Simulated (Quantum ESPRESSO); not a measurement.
# The valence band of TiS2 as photoemission sees it, part 3 of 22

Wanted: projected DOS of TiS2, weighted into photoemission and X-ray emission spectra, at several levels of theory.

Quantum ESPRESSO 7.5; DFT, PBE, plane waves, ultrasoft GBRV pseudopotentials, scalar-relativistic (the session's first sound run).

So far. Step 2 (The base run: self-consistent run): The run ends at a pressure of 0.42 GPa, with forces up to 0.15 eV/Å.

The database entry behind the starting cell is an old determination (1949), so it need not match the best structure at ambient conditions.

### 4. Projected DOS and spectra

projwfc.x splits the states by atom and shell, which the spectra need, since each shell has its own cross section.

The input, projwfc.in:

```
&projwfc
  prefix = 'pes'
  outdir = './tmp'
  filpdos = 'pes'
  ngauss = 0
  degauss = 0.00735
  DeltaE = 0.05
  Emin = -20.19
  Emax = 19.81
/
```

Launch:

```console
$ OMP_NUM_THREADS=1 mpirun -n 4 projwfc.x -nk 4 -in projwfc.in > projwfc.out
```

What it wrote:

```text
[banner, memory and clock lines left out]
Program PROJWFC v.7.5 starts

          URL

     ./tmp/pes.save/

     IMPORTANT: XC functional enforced from input :
     Exchange-correlation= PBE
                           (   1   4   3   4   0   0   0)
     Any further DFT definition will be discarded
     Please, verify this is what you really want

     G-vector sticks info

     Check: negative core charge=   -0.000003

     negative rho (up, down):  1.631E-03 0.000E+00

     Gaussian broadening (read from input): ngauss,degauss=   0    0.007350

     Calling projwave ....

  Problem Sizes
  natomwfc =           18
  nbnd     =           22
  nkstot   =          131
  npwx     =         1681
  nkb      =           54

     Atomic states used for projection
     (read from pseudopotential files):

     state #   1: atom   1 (Ti ), wfc  1 (l=0 m= 1)
     state #   2: atom   1 (Ti ), wfc  2 (l=1 m= 1)
     state #   3: atom   1 (Ti ), wfc  2 (l=1 m= 2)
     state #   4: atom   1 (Ti ), wfc  2 (l=1 m= 3)
     state #   5: atom   1 (Ti ), wfc  3 (l=0 m= 1)
     state #   6: atom   1 (Ti ), wfc  4 (l=2 m= 1)
     state #   7: atom   1 (Ti ), wfc  4 (l=2 m= 2)
     state #   8: atom   1 (Ti ), wfc  4 (l=2 m= 3)
     state #   9: atom   1 (Ti ), wfc  4 (l=2 m= 4)
     state #  10: atom   1 (Ti ), wfc  4 (l=2 m= 5)
     state #  11: atom   2 (S  ), wfc  1 (l=0 m= 1)
     state #  12: atom   2 (S  ), wfc  2 (l=1 m= 1)
     state #  13: atom   2 (S  ), wfc  2 (l=1 m= 2)
     state #  14: atom   2 (S  ), wfc  2 (l=1 m= 3)
     state #  15: atom   3 (S  ), wfc  1 (l=0 m= 1)
     state #  16: atom   3 (S  ), wfc  2 (l=1 m= 1)
     state #  17: atom   3 (S  ), wfc  2 (l=1 m= 2)
     state #  18: atom   3 (S  ), wfc  2 (l=1 m= 3)

 k =   0.0000000000  0.0000000000  0.0000000000
==== e(   1) =   -49.84058 eV ====
     psi = 0.980*[#   1]+0.006*[#  12]+0.006*[#  16]+0.003*[#   5]+0.002*[#  11]
          +0.002*[#  15]
    |psi|^2 = 1.000
==== e(   2) =   -26.06755 eV ====
     psi = 0.989*[#   2]+0.004*[#  11]+0.004*[#  15]+0.001*[#  12]+0.001*[#  16]

    |psi|^2 = 0.999
==== e(   3) =   -26.02204 eV ====
     psi = 0.498*[#   3]+0.498*[#   4]
    |psi|^2 = 0.999
==== e(   4) =   -26.02204 eV ====
     psi = 0.498*[#   3]+0.498*[#   4]
    |psi|^2 = 0.999
==== e(   5) =    -5.93955 eV ====
     psi = 0.340*[#   5]+0.326*[#  11]+0.326*[#  15]+0.008*[#   1]
    |psi|^2 = 1.000
==== e(   6) =    -4.25804 eV ====
     psi = 0.492*[#  11]+0.492*[#  15]+0.008*[#   2]+0.002*[#  12]+0.002*[#  16]

    |psi|^2 = 0.996
==== e(   7) =     2.48357 eV ====
     psi = 0.390*[#  12]+0.390*[#  16]+0.117*[#   6]+0.045*[#   5]+0.021*[#  11]
          +0.021*[#  15]+0.010*[#   1]
    |psi|^2 = 0.994
==== e(   8) =     5.04235 eV ====
     psi = 0.168*[#   9]+0.168*[#  10]+0.130*[#  13]+0.130*[#  14]+0.130*[#  17]
          +0.130*[#  18]+0.064*[#   7]+0.064*[#   8]
    |psi|^2 = 0.984
==== e(   9) =     5.04235 eV ====
     psi = 0.168*[#   9]+0.168*[#  10]+0.130*[#  13]+0.130*[#  14]+0.130*[#  17]
          +0.130*[#  18]+0.064*[#   7]+0.064*[#   8]
    |psi|^2 = 0.984
==== e(  10) =     7.78500 eV ====
     psi = 0.492*[#  12]+0.492*[#  16]+0.002*[#   2]+0.002*[#  11]+0.002*[#  15]

    |psi|^2 = 0.990
==== e(  11) =     7.88035 eV ====
     psi = 0.247*[#  13]+0.247*[#  14]+0.247*[#  17]+0.247*[#  18]+0.001*[#   3]
          +0.001*[#   4]
    |psi|^2 = 0.991
==== e(  12) =     7.88035 eV ====
     psi = 0.247*[#  13]+0.247*[#  14]+0.247*[#  17]+0.247*[#  18]+0.001*[#   3]
          +0.001*[#   4]
    |psi|^2 = 0.991
==== e(  13) =     8.30047 eV ====
     psi = 0.323*[#   7]+0.323*[#   8]+0.155*[#   9]+0.155*[#  10]
    |psi|^2 = 0.959
==== e(  14) =     8.30047 eV ====
     psi = 0.323*[#   7]+0.323*[#   8]+0.155*[#   9]+0.155*[#  10]
    |psi|^2 = 0.959
==== e(  15) =     8.71577 eV ====
     psi = 0.832*[#   6]+0.058*[#  12]+0.058*[#  16]+0.004*[#   5]+0.001*[#  11]
          +0.001*[#  15]+0.001*[#   1]
    |psi|^2 = 0.955
==== e(  16) =    11.25030 eV ====
     psi = 0.157*[#   9]+0.157*[#  10]+0.118*[#  13]+0.118*[#  14]+0.118*[#  17]
          +0.118*[#  18]+0.091*[#   7]+0.091*[#   8]
    |psi|^2 = 0.970
[...]
psi = 0.157*[#   9]+0.157*[#  10]+0.118*[#  13]+0.118*[#  14]+0.118*[#  17]
          +0.118*[#  18]+0.091*[#   7]+0.091*[#   8]
[...]
psi = 0.003*[#  12]+0.003*[#  16]+0.002*[#  11]+0.002*[#  15]
[...]
psi = 0.549*[#   5]+0.135*[#  11]+0.135*[#  15]+0.040*[#  12]+0.040*[#  16]
          +0.001*[#   6]
[...]
psi = 0.046*[#   6]
[...]
k =   0.0000000000  0.0000000000  0.0748902546
[...]
psi = 0.980*[#   1]+0.007*[#  12]+0.007*[#  16]+0.003*[#   5]+0.002*[#  11]
          +0.002*[#  15]
[...]
psi = 0.989*[#   2]+0.004*[#  11]+0.004*[#  15]+0.001*[#  12]+0.001*[#  16]

[...]
psi = 0.498*[#   3]+0.498*[#   4]
[...]
psi = 0.498*[#   3]+0.498*[#   4]
[...]
psi = 0.335*[#   5]+0.326*[#  11]+0.326*[#  15]+0.008*[#   1]+0.002*[#  12]
          +0.002*[#  16]
[...]
+0.003*[#   5]
[...]
+0.025*[#  15]+0.010*[#   1]
[...]
+0.130*[#  18]+0.064*[#   7]+0.064*[#   8]
[...]
+0.130*[#  18]+0.064*[#   7]+0.064*[#   8]
[...]
+0.002*[#   2]+0.001*[#   5]
[...]
+0.001*[#   4]
[...]
+0.001*[#   4]
[...]
+0.001*[#  14]+0.001*[#  17]+0.001*[#  18]
[...]
+0.001*[#  14]+0.001*[#  17]+0.001*[#  18]
[...]
+0.006*[#  15]+0.001*[#   1]
[...]
+0.119*[#  18]+0.092*[#   7]+0.092*[#   8]
[...]
+0.119*[#  18]+0.092*[#   7]+0.092*[#   8]
[...]
psi = 0.043*[#   6]
[...]
k =   0.0000000000  0.0000000000  0.1497805092
[...]
+0.002*[#  15]
[...]
psi = 0.498*[#   3]+0.498*[#   4]
[...]
psi = 0.498*[#   3]+0.498*[#   4]
[...]
+0.006*[#  16]
[...]
+0.008*[#   2]
[...]
+0.036*[#  15]+0.009*[#   1]
[...]
+0.128*[#  18]+0.065*[#   7]+0.065*[#   8]
[...]
+0.128*[#  18]+0.065*[#   7]+0.065*[#   8]
[...]
+0.004*[#   5]+0.002*[#   2]
[...]
+0.012*[#  10]+0.002*[#   5]+0.002*[#  11]+0.002*[#  15]
[...]
+0.101*[#  18]+0.097*[#   7]+0.097*[#   8]+0.007*[#  12]+0.007*[#  16]
          +0.006*[#  11]+0.006*[#  15]+0.003*[#   5]+0.002*[#   6]
[...]
k =   0.0000000000  0.0962250449  0.1497805092
[...]
+0.012*[#   6]+0.003*[#  11]+0.003*[#  15]+0.001*[#   5]
[...]
+0.008*[#  10]+0.006*[#   5]+0.004*[#  11]+0.004*[#  15]
[...]
+0.007*[#  16]+0.005*[#   5]+0.004*[#  11]+0.004*[#  15]
[...]
+0.007*[#   9]+0.007*[#  10]+0.006*[#  11]+0.006*[#  15]
[...]
+0.003*[#   5]+0.002*[#  12]+0.002*[#  16]+0.002*[#   6]
[...]
+0.003*[#  17]+0.003*[#  18]+0.003*[#   7]+0.003*[#   8]
[...]
+0.001*[#   7]+0.001*[#   8]+0.001*[#   9]+0.001*[#  10]
[...]
psi = 0.032*[#   6]+0.002*[#   9]+0.002*[#  10]
[...]
k =   0.0000000000  0.0962250449  0.2246707638
[...]
psi = 0.989*[#   2]+0.004*[#  11]+0.004*[#  15]
[...]
psi = 0.498*[#   3]+0.498*[#   4]
[...]
+0.027*[#   6]+0.008*[#  11]+0.008*[#  15]+0.004*[#   5]
[...]
+0.007*[#  11]+0.007*[#  15]+0.002*[#  12]+0.002*[#  16]
[...]
+0.005*[#  12]+0.005*[#  16]+0.004*[#  11]+0.004*[#  15]
[...]
k =   0.0000000000  0.0962250449 -0.2995610184
[...]
psi = 0.990*[#   2]+0.004*[#  11]+0.004*[#  15]
[...]
psi = 0.498*[#   3]+0.498*[#   4]
[...]
psi = 0.498*[#   3]+0.498*[#   4]
[...]
psi = 0.002*[#  13]+0.002*[#  14]+0.002*[#  17]+0.002*[#  18]
[...]
k =   0.0000000000  0.1924500897  0.0000000000
[...]
psi = 0.487*[#   3]+0.487*[#   4]+0.018*[#   2]+0.002*[#   5]
[...]
psi = 0.498*[#   3]+0.498*[#   4]
[...]
psi = 0.002*[#  13]+0.002*[#  14]+0.002*[#  17]+0.002*[#  18]
[...]
k =   0.0000000000  0.1924500897  0.0748902546
[...]
psi = 0.487*[#   3]+0.487*[#   4]+0.018*[#   2]+0.002*[#   5]
[...]
psi = 0.498*[#   3]+0.498*[#   4]
[...]
psi = 0.002*[#   7]+0.002*[#   8]+0.002*[#   5]
[...]
k =   0.0000000000  0.1924500897  0.1497805092
[...]
psi = 0.498*[#   3]+0.498*[#   4]
[...]
psi = 0.033*[#   6]+0.006*[#   9]+0.006*[#  10]+0.005*[#   5]
[...]
k =   0.0000000000  0.1924500897  0.2246707638
[...]
psi = 0.498*[#   3]+0.498*[#   4]
[...]
k =   0.0000000000  0.1924500897 -0.2995610184
[...]
psi = 0.498*[#   3]+0.498*[#   4]
[...]
k =   0.0000000000  0.2886751346  0.0000000000
[...]
psi = 0.014*[#   6]+0.003*[#   9]+0.003*[#  10]
[...]
k =   0.0000000000  0.2886751346  0.0748902546
[...]
k =   0.0000000000  0.2886751346  0.1497805092
[...]
k =   0.0000000000  0.2886751346  0.2246707638
[...]
k =   0.0000000000  0.2886751346 -0.2995610184
[...]
psi = 0.002*[#   5]+0.001*[#   7]+0.001*[#   8]
[...]
k =   0.0000000000  0.3849001794  0.0000000000
[...]
k =   0.0000000000  0.3849001794  0.0748902546
[...]
+0
[... cut ...]
  16]+0.038*[#  13]+0.038*[#  14]+0.038*[#  17]+0.038*[#  18]
[...]
+0.002*[#   1]
[...]
k =  -0.0833333333  0.3367876570 -0.1497805092
[...]
+0.002*[#   4]
[...]
k =  -0.0833333333  0.3367876570 -0.2246707638
[...]
+0.002*[#  11]+0.002*[#  15]+0.001*[#   2]
[...]
+0.001*[#  17]+0.001*[#  18]
[...]
+0.003*[#   3]+0.003*[#   4]
[...]
+0.001*[#  15]
[...]
+0.001*[#   4]
[...]
+0.010*[#  16]+0.002*[#  11]+0.002*[#  15]
[...]
+0.008*[#  16]+0.003*[#   5]
[...]
+0.032*[#  18]+0.018*[#  11]+0.018*[#  15]
[...]
+0.002*[#  11]+0.002*[#  15]+0.002*[#  12]+0.002*[#  16]
[...]
+0.001*[#  16]
[...]
k =  -0.0833333333  0.4330127019 -0.0748902546
[...]
+0.002*[#  12]+0.002*[#  16]+0.001*[#   5]
[...]
+0.003*[#  15]+0.001*[#   2]+0.001*[#   5]
[...]
+0.001*[#  17]+0.001*[#  18]
[...]
+0.002*[#  17]+0.002*[#  18]
[...]
+0.002*[#   1]
[...]
+0.001*[#   3]+0.001*[#   4]
[...]
+0.003*[#   3]+0.003*[#   4]+0.002*[#   1]
[...]
+0.021*[#   6]+0.004*[#  11]+0.004*[#  15]+0.003*[#   5]
[...]
+0.002*[#   4]
[...]
+0.017*[#  18]+0.011*[#   5]+0.008*[#  11]+0.008*[#  15]
[...]
+0.006*[#  16]
[...]
+0.010*[#  12]+0.010*[#  16]+0.001*[#  11]+0.001*[#  15]
[...]
+0.003*[#  11]+0.003*[#  15]+0.002*[#   5]+0.001*[#   6]
[...]
+0.015*[#  11]+0.015*[#  15]+0.008*[#   6]+0.004*[#   5]
[...]
+0.006*[#  13]+0.006*[#  14]+0.006*[#  17]+0.006*[#  18]+0.003*[#   6]
          +0.002*[#  11]+0.002*[#  15]+0.001*[#   9]+0.001*[#  10]
[...]
+0.011*[#  12]+0.011*[#  16]+0.010*[#   9]+0.010*[#  10]+0.007*[#  11]
          +0.007*[#  15]+0.005*[#   7]+0.005*[#   8]+0.004*[#   6]+0.003*[#   1]

    |psi|^2 = 0.341
==== e(  20) =    16.21441 eV ====
     psi = 0.017*[#   6]+0.010*[#   9]+0.010*[#  10]+0.009*[#   5]+0.002*[#   7]
          +0.002*[#   8]+0.001*[#  13]+0.001*[#  14]+0.001*[#  17]+0.001*[#  18]

    |psi|^2 = 0.056
==== e(  21) =    17.31113 eV ====
     psi = 0.082*[#   5]+0.008*[#  13]+0.008*[#  14]+0.008*[#  17]+0.008*[#  18]
          +0.005*[#  12]+0.005*[#  16]+0.003*[#   6]+0.003*[#  11]+0.003*[#  15]
          +0.002*[#   7]+0.002*[#   8]+0.001*[#   1]+0.001*[#   9]+0.001*[#  10]

    |psi|^2 = 0.139
==== e(  22) =    18.13167 eV ====
     psi = 0.138*[#   5]+0.014*[#  12]+0.014*[#  16]+0.008*[#  13]+0.008*[#  14]
          +0.008*[#  17]+0.008*[#  18]+0.005*[#  11]+0.005*[#  15]+0.004*[#   7]
          +0.004*[#   8]+0.003*[#   6]+0.002*[#   1]+0.001*[#   9]+0.001*[#  10]

    |psi|^2 = 0.222

 k =  -0.0833333333  0.4330127019 -0.1497805092
==== e(   1) =   -49.83023 eV ====
     psi = 0.981*[#   1]+0.003*[#  13]+0.003*[#  14]+0.003*[#  17]+0.003*[#  18]
          +0.002*[#  12]+0.002*[#  16]+0.001*[#   5]
    |psi|^2 = 1.000
==== e(   2) =   -26.12971 eV ====
     psi = 0.491*[#   3]+0.491*[#   4]+0.004*[#  12]+0.004*[#  16]+0.003*[#  11]
          +0.003*[#  15]+0.001*[#   2]+0.001*[#   5]
    |psi|^2 = 0.999
==== e(   3) =   -26.05190 eV ====
     psi = 0.487*[#   3]+0.487*[#   4]+0.019*[#   2]+0.001*[#  13]+0.001*[#  14]
          +0.001*[#  17]+0.001*[#  18]
    |psi|^2 = 0.999
==== e(   4) =   -26.04517 eV ====
     psi = 0.969*[#   2]+0.010*[#   3]+0.010*[#   4]+0.002*[#  13]+0.002*[#  14]
          +0.002*[#  17]+0.002*[#  18]
    |psi|^2 = 0.999
==== e(   5) =    -4.47650 eV ====
     psi = 0.430*[#  11]+0.430*[#  15]+0.090*[#   5]+0.007*[#  12]+0.007*[#  16]
          +0.005*[#  13]+0.005*[#  14]+0.005*[#  17]+0.005*[#  18]
```

It took 1.6 s on 4 MPI ranks of Intel Xeon Platinum 8488C (Sapphire Rapids), shared host.

This step gave:

* zero of energy: Fermi level
* share of occupied states in no projected shell: 0.0116 of the occupied states in the window
* DOS at the Fermi level: 0.4293 states/eV/cell

The DOS has structure finer than the step of the table below, so its rows give means over 1 eV, whole bins alone (the curve runs from -15.4 to 9.17 eV). Peaks (eV: height): total -11.9: 6.72, -2.7: 8.11, 1.6: 6.37, 3.2: 3.94; S 3p -4.3: 3.13, -2.7: 5.3, -1.4: 2.53, 3.3: 1.42; Ti 3d -2.7: 2.56, 0.7: 2.54, 1.6: 5.47, 3.1: 2.35; S 3s -11.9: 6.23; Ti 4s -13.1: 0.204, 7.3: 0.385, 7.9: 0.369, 8.5: 0.462.

* holds the states left over by the projection beside any projected weight of its own. Table of DOS by E, zero at the Fermi level; means over each step; values in states/eV/cell:

| E (eV) | total | S 3p | Ti 3d | S 3s | Ti 4s | Ti 4p* |
| --- | --- | --- | --- | --- | --- | --- |
| -14 | 0.0750 | 9.2e-4 | 2.0e-5 | 0.0501 | 0.0239 | 8.0e-5 |
| -13 | 0.842 | 0.0261 | 0.00502 | 0.638 | 0.169 | 0.00380 |
| -12 | 3.08 | 0.0523 | 0.124 | 2.81 | 0.0760 | 0.0175 |
| -11 | 8.7e-6 | 0 | 0 | 8.2e-6 | 0 | 0 |
| -10 | 0 | 0 | 0 | 0 | 0 | 0 |
| -9 | 0 | 0 | 0 | 0 | 0 | 0 |
| -8 | 0 | 0 | 0 | 0 | 0 | 0 |
| -7 | 0 | 0 | 0 | 0 | 0 | 0 |
| -6 | 6.2e-4 | 4.5e-4 | 7.4e-5 | 7.7e-6 | 8.0e-5 | 4.7e-6 |
| -5 | 1.24 | 0.937 | 0.154 | 0.0262 | 0.112 | 0.0157 |
| -4 | 2.53 | 1.99 | 0.337 | 0.0677 | 0.0915 | 0.0487 |
| -3 | 3.87 | 2.67 | 1.02 | 0.0544 | 0.0475 | 0.0739 |
| -2 | 2.57 | 2.03 | 0.420 | 0.0483 | 0.0214 | 0.0516 |
| -1 | 1.57 | 1.30 | 0.218 | 0.0161 | 0.00353 | 0.0317 |
| 0 | 0.831 | 0.272 | 0.502 | 0.00813 | 0.00561 | 0.0425 |
| 1 | 2.69 | 0.429 | 2.14 | 0.0124 | 0.0114 | 0.102 |
| 2 | 2.69 | 0.343 | 2.28 | 0.00598 | 0.0216 | 0.0431 |
| 3 | 2.52 | 0.837 | 1.51 | 0.0437 | 0.00405 | 0.124 |
| 4 | 1.48 | 0.487 | 0.898 | 0.0390 | 0.00729 | 0.0506 |
| 5 | 4.8e-4 | 1.4e-5 | 1.3e-5 | 0 | 1.5e-5 | 4.4e-4 |
| 6 | 0.258 | 0.00786 | 0.00486 | 0.00175 | 0.0137 | 0.230 |
| 7 | 1.59 | 0.0913 | 0.0318 | 0.0236 | 0.237 | 1.20 |
| 8 | 2.17 | 0.121 | 0.0508 | 0.0528 | 0.333 | 1.62 |

This run's widths, added to any smearing of the DOS itself: Gaussian 0.45 eV, Lorentzian 0.2 eV. Intensity against binding energy, zero at the Fermi level; values in % of the maximum within 13 eV:

| binding energy (eV) | 21.2 eV | 40.8 eV | 900 eV | 1486.7 eV | 5950 eV |
| --- | --- | --- | --- | --- | --- |
| -1.0 | 0.864 | 0.629 | 0.348 | 0.220 | 0.0762 |
| -0.5 | 1.56 | 1.17 | 0.607 | 0.377 | 0.117 |
| 0.0 | 5.88 | 4.47 | 2.18 | 1.31 | 0.339 |
| 0.5 | 16.3 | 10.4 | 6.15 | 3.72 | 0.941 |
| 1.0 | 33.1 | 19.9 | 12.6 | 7.65 | 1.96 |
| 1.5 | 55.0 | 31.7 | 21.3 | 13.1 | 3.55 |
| 2.0 | 55.2 | 38.0 | 21.4 | 13.2 | 3.89 |
| 2.5 | 86.1 | 82.7 | 31.2 | 18.9 | 5.34 |
| 3.0 | 78.3 | 73.2 | 28.5 | 17.3 | 4.92 |
| 3.5 | 45.5 | 34.5 | 18.6 | 12.0 | 4.56 |
| 4.0 | 50.6 | 31.3 | 20.9 | 13.4 | 4.88 |
| 4.5 | 54.0 | 31.8 | 22.1 | 14.1 | 5.04 |
| 5.0 | 25.8 | 15.6 | 10.9 | 7.15 | 2.96 |
| 5.5 | 6.67 | 4.17 | 2.87 | 1.89 | 0.817 |
| 6.0 | 1.75 | 1.21 | 0.803 | 0.547 | 0.260 |
| 6.5 | 0.985 | 0.733 | 0.504 | 0.359 | 0.198 |
| 7.0 | 0.669 | 0.539 | 0.397 | 0.299 | 0.189 |
| 7.5 | 0.493 | 0.438 | 0.355 | 0.283 | 0.202 |
| 8.0 | 0.382 | 0.387 | 0.352 | 0.296 | 0.233 |
| 8.5 | 0.306 | 0.369 | 0.381 | 0.336 | 0.286 |
| 9.0 | 0.252 | 0.384 | 0.450 | 0.413 | 0.372 |
| 9.5 | 0.211 | 0.443 | 0.583 | 0.553 | 0.519 |
| 10.0 | 0.180 | 0.582 | 0.847 | 0.821 | 0.792 |
| 10.5 | 0.155 | 0.920 | 1.44 | 1.42 | 1.40 |
| 11.0 | - | 2.06 | 3.39 | 3.38 | 3.36 |
| 11.5 | - | 13.9 | 23.3 | 23.3 | 23.3 |
| 12.0 | - | 58.3 | 98.1 | 98.1 | 98.1 |
| 12.5 | - | 29.2 | 51.8 | 51.8 | 52.0 |
| 13.0 | - | 11.4 | 21.5 | 21.6 | 21.9 |
| 13.5 | - | 5.56 | 10.7 | 10.7 | 10.9 |
| 14.0 | - | 1.36 | 2.49 | 2.49 | 2.53 |
| 14.5 | - | 0.530 | 0.899 | 0.892 | 0.890 |
| 15.0 | - | 0.336 | 0.546 | 0.539 | 0.533 |

Maxima picked by a test of local sharpness, so broad peaks and shoulders can be missing; peaks within 0.45 eV of a curve's cut are left out. Valence peaks, by row:

| photon energy (eV) | binding energy (eV) | height (% of the maximum within 13 eV) | main shell | its share (%) |
| --- | --- | --- | --- | --- |
| 21.2 | 4.301 | 59.55 | S 3p | 85.89 |
| 21.2 | 2.701 | 100 | S 3p | 72.31 |
| 21.2 | 1.651 | 56.32 | S 3p | 85.78 |
| 40.8 | 12.05 | 59.28 | S 3s | 81.21 |
| 40.8 | 4.301 | 35.15 | Ti 3d | 74.31 |
| 40.8 | 2.701 | 100 | Ti 3d | 88.09 |
| 900 | 12.05 | 100 | S 3s | 98.25 |
| 900 | 4.301 | 24.25 | S 3p | 83.36 |
| 900 | 2.701 | 35.66 | S 3p | 80.13 |
| 900 | 1.651 | 21.89 | S 3p | 87.23 |
| 1487 | 12.05 | 100 | S 3s | 98.79 |
| 1487 | 4.301 | 15.39 | S 3p | 79.2 |
| 1487 | 2.701 | 21.39 | S 3p | 80.6 |
| 5950 | 12.05 | 100 | S 3s | 99.13 |
| 5950 | 4.301 | 5.33 | S 3p | 46.91 |
| 5950 | 2.701 | 5.828 | S 3p | 60.64 |

The intensity has structure finer than the step of the table below, so its rows give means over 1 eV, whole bins alone (the curve runs from -15.4 to 1.47 eV). Peaks (eV: height): Ti L-alpha -2.7: 99.7; S K-beta -2.7: 99.9; S K-beta, E along x -2.7: 102; S K-beta, E along y -2.7: 102; S K-beta, E along z -2.7: 95.6.

Shapes are the site's partial DOS without matrix elements, which overweights lines from ligand s bands. Intensity against emission energy less the core level's binding energy, zero at the Fermi level; means over each step; values in % of the unpolarised maximum:

| emission energy less the core level's binding energy (eV) | Ti L-alpha | S K-beta | S K-beta, E along x | S K-beta, E along y | S K-beta, E along z | S L2,3 |
| --- | --- | --- | --- | --- | --- | --- |
| -14 | 0.154 | 0.479 | 0.440 | 0.440 | 0.558 | 1.58 |
| -13 | 1.05 | 1.30 | 1.16 | 1.16 | 1.58 | 15.3 |
| -12 | 7.70 | 1.85 | 1.48 | 1.48 | 2.59 | 59.1 |
| -11 | 0.624 | 0.791 | 0.713 | 0.713 | 0.947 | 1.12 |
| -10 | 0.207 | 0.787 | 0.779 | 0.779 | 0.802 | 0.158 |
| -9 | 0.203 | 1.05 | 1.06 | 1.06 | 1.03 | 0.0703 |
| -8 | 0.269 | 1.57 | 1.60 | 1.60 | 1.52 | 0.0411 |
| -7 | 0.440 | 2.78 | 2.86 | 2.86 | 2.62 | 0.0289 |
| -6 | 1.19 | 7.52 | 7.91 | 7.91 | 6.75 | 0.0312 |
| -5 | 12.4 | 38.6 | 40.5 | 40.5 | 34.9 | 0.599 |
| -4 | 25.3 | 67.0 | 69.6 | 69.6 | 61.9 | 1.47 |
| -3 | 63.7 | 84.7 | 85.1 | 85.1 | 83.9 | 1.22 |
| -2 | 36.8 | 77.4 | 75.6 | 75.6 | 81.1 | 1.06 |
| -1 | 16.4 | 47.3 | 43.5 | 43.5 | 55.0 | 0.371 |
| 0 | 4.04 | 13.3 | 11.6 | 11.6 | 16.5 | 0.0415 |

(Continued in part 4 of 22.)

[Logs are printed without paths, hosts, clocks, repeated set-up lines and the standing remarks that a program may print on its own settings, such as how far it seeks lower states.]

[Hosts, paths, dates, database ids (printed as entryN), source tags and the programs' standing remarks are cut or masked in the printed files.]

[Maps of the electrostatic potential energy from the unnamed code leave out the sawtooth potential of an applied field or a dipole correction, so their vacuum need not be flat; work functions include it.]

[Peak lists hold at most the 14 tallest peaks of each spectrum; further lines can be left out.]
